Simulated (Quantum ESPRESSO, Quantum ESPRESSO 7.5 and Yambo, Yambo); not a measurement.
# Excitons of AgBr (Bromargyrite): kernels and approximations

Wanted: excitons and ε₂ of AgBr (Bromargyrite), with cost.

Calculated with Quantum ESPRESSO 7.5 and Yambo 5.3.0; PBE and many-body steps on it, plane waves.

## 1. The starting structure

The structure is cubic, space group Fm-3m (No. 225). Conventional cell: a = 5.774 Å, b = 5.774 Å, c = 5.774 Å, α = 90.00°, β = 90.00°, γ = 90.00°. Ag has 6 Br at 2.89 Å nearest. Nearest to Br lie 6 Ag at 2.89 Å. Farther neighbours and most contacts between anions are not listed.

The cell and positions come from the Crystallography Open Database and are kept as given unless a step says otherwise.

## 2. Empty states on the mesh, 4×4×4 mesh, 127 bands

This step: Quantum ESPRESSO 7.5; DFT, PBE, plane waves, norm-conserving pseudopotentials.

The sums over transitions need many empty states on a uniform mesh; this step solves for them.

Contents of pw.in:

```
&control
  calculation = 'nscf'
  prefix = 'x'
  outdir = 'o'
  pseudo_dir = 'pseudo'
/
&system
  ibrav = 0
  nat = 2
  ntyp = 2
  ecutwfc = 76.0
  nbnd = 127
  force_symmorphic = .true.
/
&electrons
  conv_thr = 1e-9
  electron_maxstep = 80
  diago_full_acc = .true.
  diago_thr_init = 5e-6
/
ATOMIC_SPECIES
  Ag 107.87 Ag.upf
  Br 79.904 Br.upf
CELL_PARAMETERS angstrom
  0.0000000000 2.8872500000 2.8872500000
  2.8872500000 0.0000000000 2.8872500000
  2.8872500000 2.8872500000 0.0000000000
ATOMIC_POSITIONS crystal
  Ag 0.0000000000 0.0000000000 0.0000000000
  Br 0.5000000000 0.5000000000 0.5000000000
K_POINTS automatic
  4 4 4 0 0 0
```

The run is started by

```
$ OMP_NUM_THREADS=1 mpirun -n 4 pw.x -nk 4 -in pw.in > pw.out
```

The log of the run:

```text
Program PWSCF v.7.5 starts

     This program is part of the open-source Quantum ESPRESSO suite
     for quantum simulation of materials; please cite
         "P. Giannozzi et al., J. Phys.:Condens. Matter 21 395502 (2009);
         "P. Giannozzi et al., J. Phys.:Condens. Matter 29 465901 (2017);
         "P. Giannozzi et al., J. Chem. Phys. 152 154105 (2020);
     in publications or presentations arising from this work. More details at

     Atomic positions and unit cell read from directory:
     o/x.save/

     Message from routine setup:
[...]
66.0470  66.8333  67.2346  67.8987  68.3265  68.3265  70.0729  70.0729
     [... 4 further rows ...]
    95.2576  95.3623  95.4875  95.4875  96.9236  96.9236  97.4245  97.4245
    98.2238  98.2238  98.8379  99.1181  99.6655 100.1354 101.9181

          k = 0.3536 0.0000 0.0000 (  3615 PWs)   bands (ev):

     [... further k-points ...]

     highest occupied, lowest unoccupied level (ev):     9.3930   10.0695

     XML data file, pseudopotentials, collected wavefunctions

=------------------------------------------------------------------------------=
   JOB DONE.
=------------------------------------------------------------------------------=
```

Wall time 6.8 s (4 MPI ranks of Arm Neoverse V2, shared host); peak memory 0.35 GiB.

Numbers from this step:

```yaml
gap: 0.6765 eV
k_of_the_valence_top: 0, 0, -0.5
k_of_the_conduction_bottom: 0, 0, 0
least_direct_gap: 2.544 eV
k_points_computed: 8
lowest_point_of_the_top_converged_band_above_the_valence_top: 89.1805 eV
```

On this mesh the gap is 0.676 eV.

The density comes from a self-consistent run that is not shown.

## 3. Conversion and set-up

This step: Yambo 5.3.0; conversion and set-up on PBE, plane waves, norm-conserving pseudopotentials.

The states are converted to the many-body program's format and the q mesh is built.

The run is started by

```
$ (cd o/x.save; p2y > p2y.log; mv SAVE ../..); yambo > setup.log
```

The log of the run:

```text
 Yambo, version 5.3.0

 [02] CORE Variables Setup
 =========================

  [02.01] Unit cells
  ==================

  Cell kind             :  FCC
  Atoms in the cell     :  Ag  Br
  number of Ag atoms    :  1
  number of Br atoms    :  1

  List of atomic masses
  Mass of Ag    :  107.8700
  Mass of Br    :  79.90400

  List of atomic coordinates    : [cc]
  Ag1       :  0.000000  0.000000  0.000000  order 1
  Br1       :  5.456112  5.456112  5.456112  order 2

  Alat factors          :  5.456112  5.456112  5.456112 [a.u.]
  Direct lattice volume :  324.8477 [a.u.]
[...]
==========================================

 IBZ Q-points                                      :   8
 BZ  Q-points                                      :   64

 K/Q-points units:
 rlu = crystal or reduced units; cc = cartesian coordinates; iku = interal k-units

 Q [1]          [rlu]:  0.000000  0.000000  0.000000
 Q [2]          [rlu]:  0.87369E-17  0.87369E-17  0.25000
 Q [3]          [rlu]: -0.17474E-16 -0.17474E-16 -0.50000
[...]
Q [7]          [rlu]: -0.74416E-17 -0.50000     -0.50000
 Q [8]          [rlu]:  0.250000 -0.500000 -0.250000

  [03.01] X indexes
  =================

   [03.01.01] Sigma indexes
   ========================

 [06] Game Over & Game summary
```

## 4. Screening and self-energy, 4×4×4 mesh, 127 bands, screening to 163.3 eV

G0W0 replaces the xc potential by the self-energy, built once from these orbitals. Only a window of levels is corrected, while the sums run over the empty bands that the input names.

This step: G0W0 on PBE, plane waves, norm-conserving pseudopotentials.

Contents of gw1.in:

```
HF_and_locXC
gw0
dyson
ppa
em1d
rim_cut
RandQpts= 1000000
RandGvec= 1 RL
EXXRLvcs= 76 Ry
VXCRLvcs= 304 Ry
Chimod= "HARTREE"
% BndsRnXp
 1 | 127 |
%
NGsBlkXp= 12 Ry
% LongDrXp
 1 | 1 | 1 |
%
% GbndRnge
 1 | 127 |
%
DysSolver= "n"
ExtendOut
PPAPntXp= 27.21138 eV
% QPkrange
 3 | 3 | 17 | 20 |
 1 | 1 | 17 | 20 |
%
```

The run is started by

```
$ OMP_NUM_THREADS=1 mpirun -n 4 yambo -F gw1.in -J gw1 -C gw1 > gw1.log
```

The log of the run:

```text
 Yambo, version 5.3.0

 [02] CORE Variables Setup
 =========================

  [... cell, symmetries and grids as in the set-up ...]

  [02.05] Energies & Occupations
  ==============================

  [X] === General ===
  [X] Electronic Temperature                        :  0.000000  0.000000 [eV K]
  [X] Bosonic    Temperature                        :  0.000000  0.000000 [eV K]
  [X] Finite Temperature mode                       : no
  [X] El. density                                   :  0.74786E+24 [cm-3]
[...]
QP @ state[ 1 ] b range                          :  17  20
   QP @ state[ 2 ] K range                          :  3  3
   QP @ state[ 2 ] b range                          :  17  20
   GF energies kind                                 : Perdew, Burke & Ernzerhof(X)+Perdew, Burke & Ernzerhof(C)
   GF WF`s kind                                     : Perdew, Burke & Ernzerhof(X)+Perdew, Burke & Ernzerhof(C)
   Xs energies kind                                 : Perdew, Burke & Ernzerhof(X)+Perdew, Burke & Ernzerhof(C)
   Xs WF`s kind                                     : Perdew, Burke & Ernzerhof(X)+Perdew, Burke & Ernzerhof(C)

 [11] Game Over & Game summary
```

Numbers from this step:

* G0W0 gap on the points computed: 2.041 eV
* starting gap on the mesh: 0.6765 eV
* k of the valence top: 0, 0, -0.5
* k of the conduction bottom: 0, 0, 0
* least direct G0W0 gap on the computed points: 4.431 eV

The gap on the mesh goes from 0.68 eV to 2.04 eV, a correction of +1.36 eV.

The gap opens by 1.365 eV; the next steps shift the empty bands rigidly by 1.886 eV, the correction at the start's least direct gap.

## 5. Empty states on the mesh, 4×4×4 mesh, 29 bands

This step: Quantum ESPRESSO 7.5; DFT, PBE, plane waves, norm-conserving pseudopotentials.

Changes to pw.in since step 2:

```diff
@@ -11,3 +11,3 @@
   ecutwfc = 76.0
-  nbnd = 127
+  nbnd = 29
   force_symmorphic = .true.
```

The run is started by

```
$ OMP_NUM_THREADS=1 mpirun -n 4 pw.x -nk 4 -in pw.in > pw.out
```

The log of the run:

```text
[banner, memory and clock lines left out]
Program PWSCF v.7.5 starts

     Atomic positions and unit cell read from directory:
     o/x.save/

     Message from routine setup:
     using ibrav=0 with symmetry is DISCOURAGED, use correct ibrav instead

     G-vector sticks info

     bravais-lattice index     =            0
     lattice parameter (alat)  =       7.7161  a.u.
     unit-cell volume          =     324.8477 (a.u.)^3
     number of atoms/cell      =            2
     number of atomic types    =            2
     number of electrons       =        36.00
[...]
21.1269  21.1269  22.3738  22.3738  26.7093

          k = 0.1768 0.1768-0.1768 (  3647 PWs)   bands (ev):

[...]
20.7693  24.9398  26.6537  26.6537  27.9194

          k =-0.3536-0.3536 0.3536 (  3648 PWs)   bands (ev):

[...]
-44.2127  -5.1505   4.2711   5.3316   5.3316   6.9650   6.9650   7.2981
     9.3930   9.3930  13.1832  15.8818  16.2016  16.2016  21.6083  22.6393
    22.6393  23.8282  25.7873  25.7873  31.1303

          k = 0.3536 0.0000 0.0000 (  3615 PWs)   bands (ev):

     [... further k-points ...]

     highest occupied, lowest unoccupied level (ev):     9.3930   10.0695

     XML data file, pseudopotentials, collected wavefunctions
```

Elapsed: 1.6 s, on 4 MPI ranks; peak memory 0.06 GiB.

This step gave:

* gap: 0.6765 eV
* k of the valence top: 0, 0, -0.5
* k of the conduction bottom: 0, 0, 0
* least direct gap: 2.544 eV
* k points computed: 8
* lowest point of the top converged band, above the valence top: 17.32 eV

On this mesh the gap is 0.676 eV.

## 6. Conversion and set-up

This step: Yambo 5.3.0; conversion and set-up on PBE, plane waves, norm-conserving pseudopotentials.

The run is started by

```
$ (cd o/x.save; p2y > p2y.log; mv SAVE ../..); yambo > setup.log
```

The log of the run:

```text
 Yambo, version 5.3.0

 [02] CORE Variables Setup
 =========================

  [02.01] Unit cells
  ==================

  Cell kind             :  FCC
  Atoms in the cell     :  Ag  Br
  number of Ag atoms    :  1
  number of Br atoms    :  1

  List of atomic masses
  Mass of Ag    :  107.8700
  Mass of Br    :  79.90400

  List of atomic coordinates    : [cc]
  Ag1       :  0.000000  0.000000  0.000000  order 1
  Br1       :  5.456112  5.456112  5.456112  order 2

  Alat factors          :  5.456112  5.456112  5.456112 [a.u.]
  Direct lattice volume :  324.8477 [a.u.]
[...]
==========================================

 IBZ Q-points                                      :   8
 BZ  Q-points                                      :   64

 K/Q-points units:
 rlu = crystal or reduced units; cc = cartesian coordinates; iku = interal k-units

 Q [1]          [rlu]:  0.000000  0.000000  0.000000
 Q [2]          [rlu]:  0.87369E-17  0.87369E-17  0.25000
 Q [3]          [rlu]: -0.17474E-16 -0.17474E-16 -0.50000
[...]
Q [7]          [rlu]: -0.74416E-17 -0.50000     -0.50000
 Q [8]          [rlu]:  0.250000 -0.500000 -0.250000

  [03.01] X indexes
  =================

   [03.01.01] Sigma indexes
   ========================

 [06] Game Over & Game summary
```

[end of part 1 of 4]

[Paths, hosts, dates, memory and timing lines, banners, echoed tables and standing remarks are left out of the program output.]

[Logs are printed without paths, hosts, clocks, repeated set-up lines and the standing remarks that a program may print on its own settings, such as how far it seeks lower states.]

[Runs of the session that timed out or met a known fault of the program may be left out.]

[Hosts, paths, dates, database ids (printed as entryN), source tags and the programs' standing remarks are cut or masked in the printed files.]
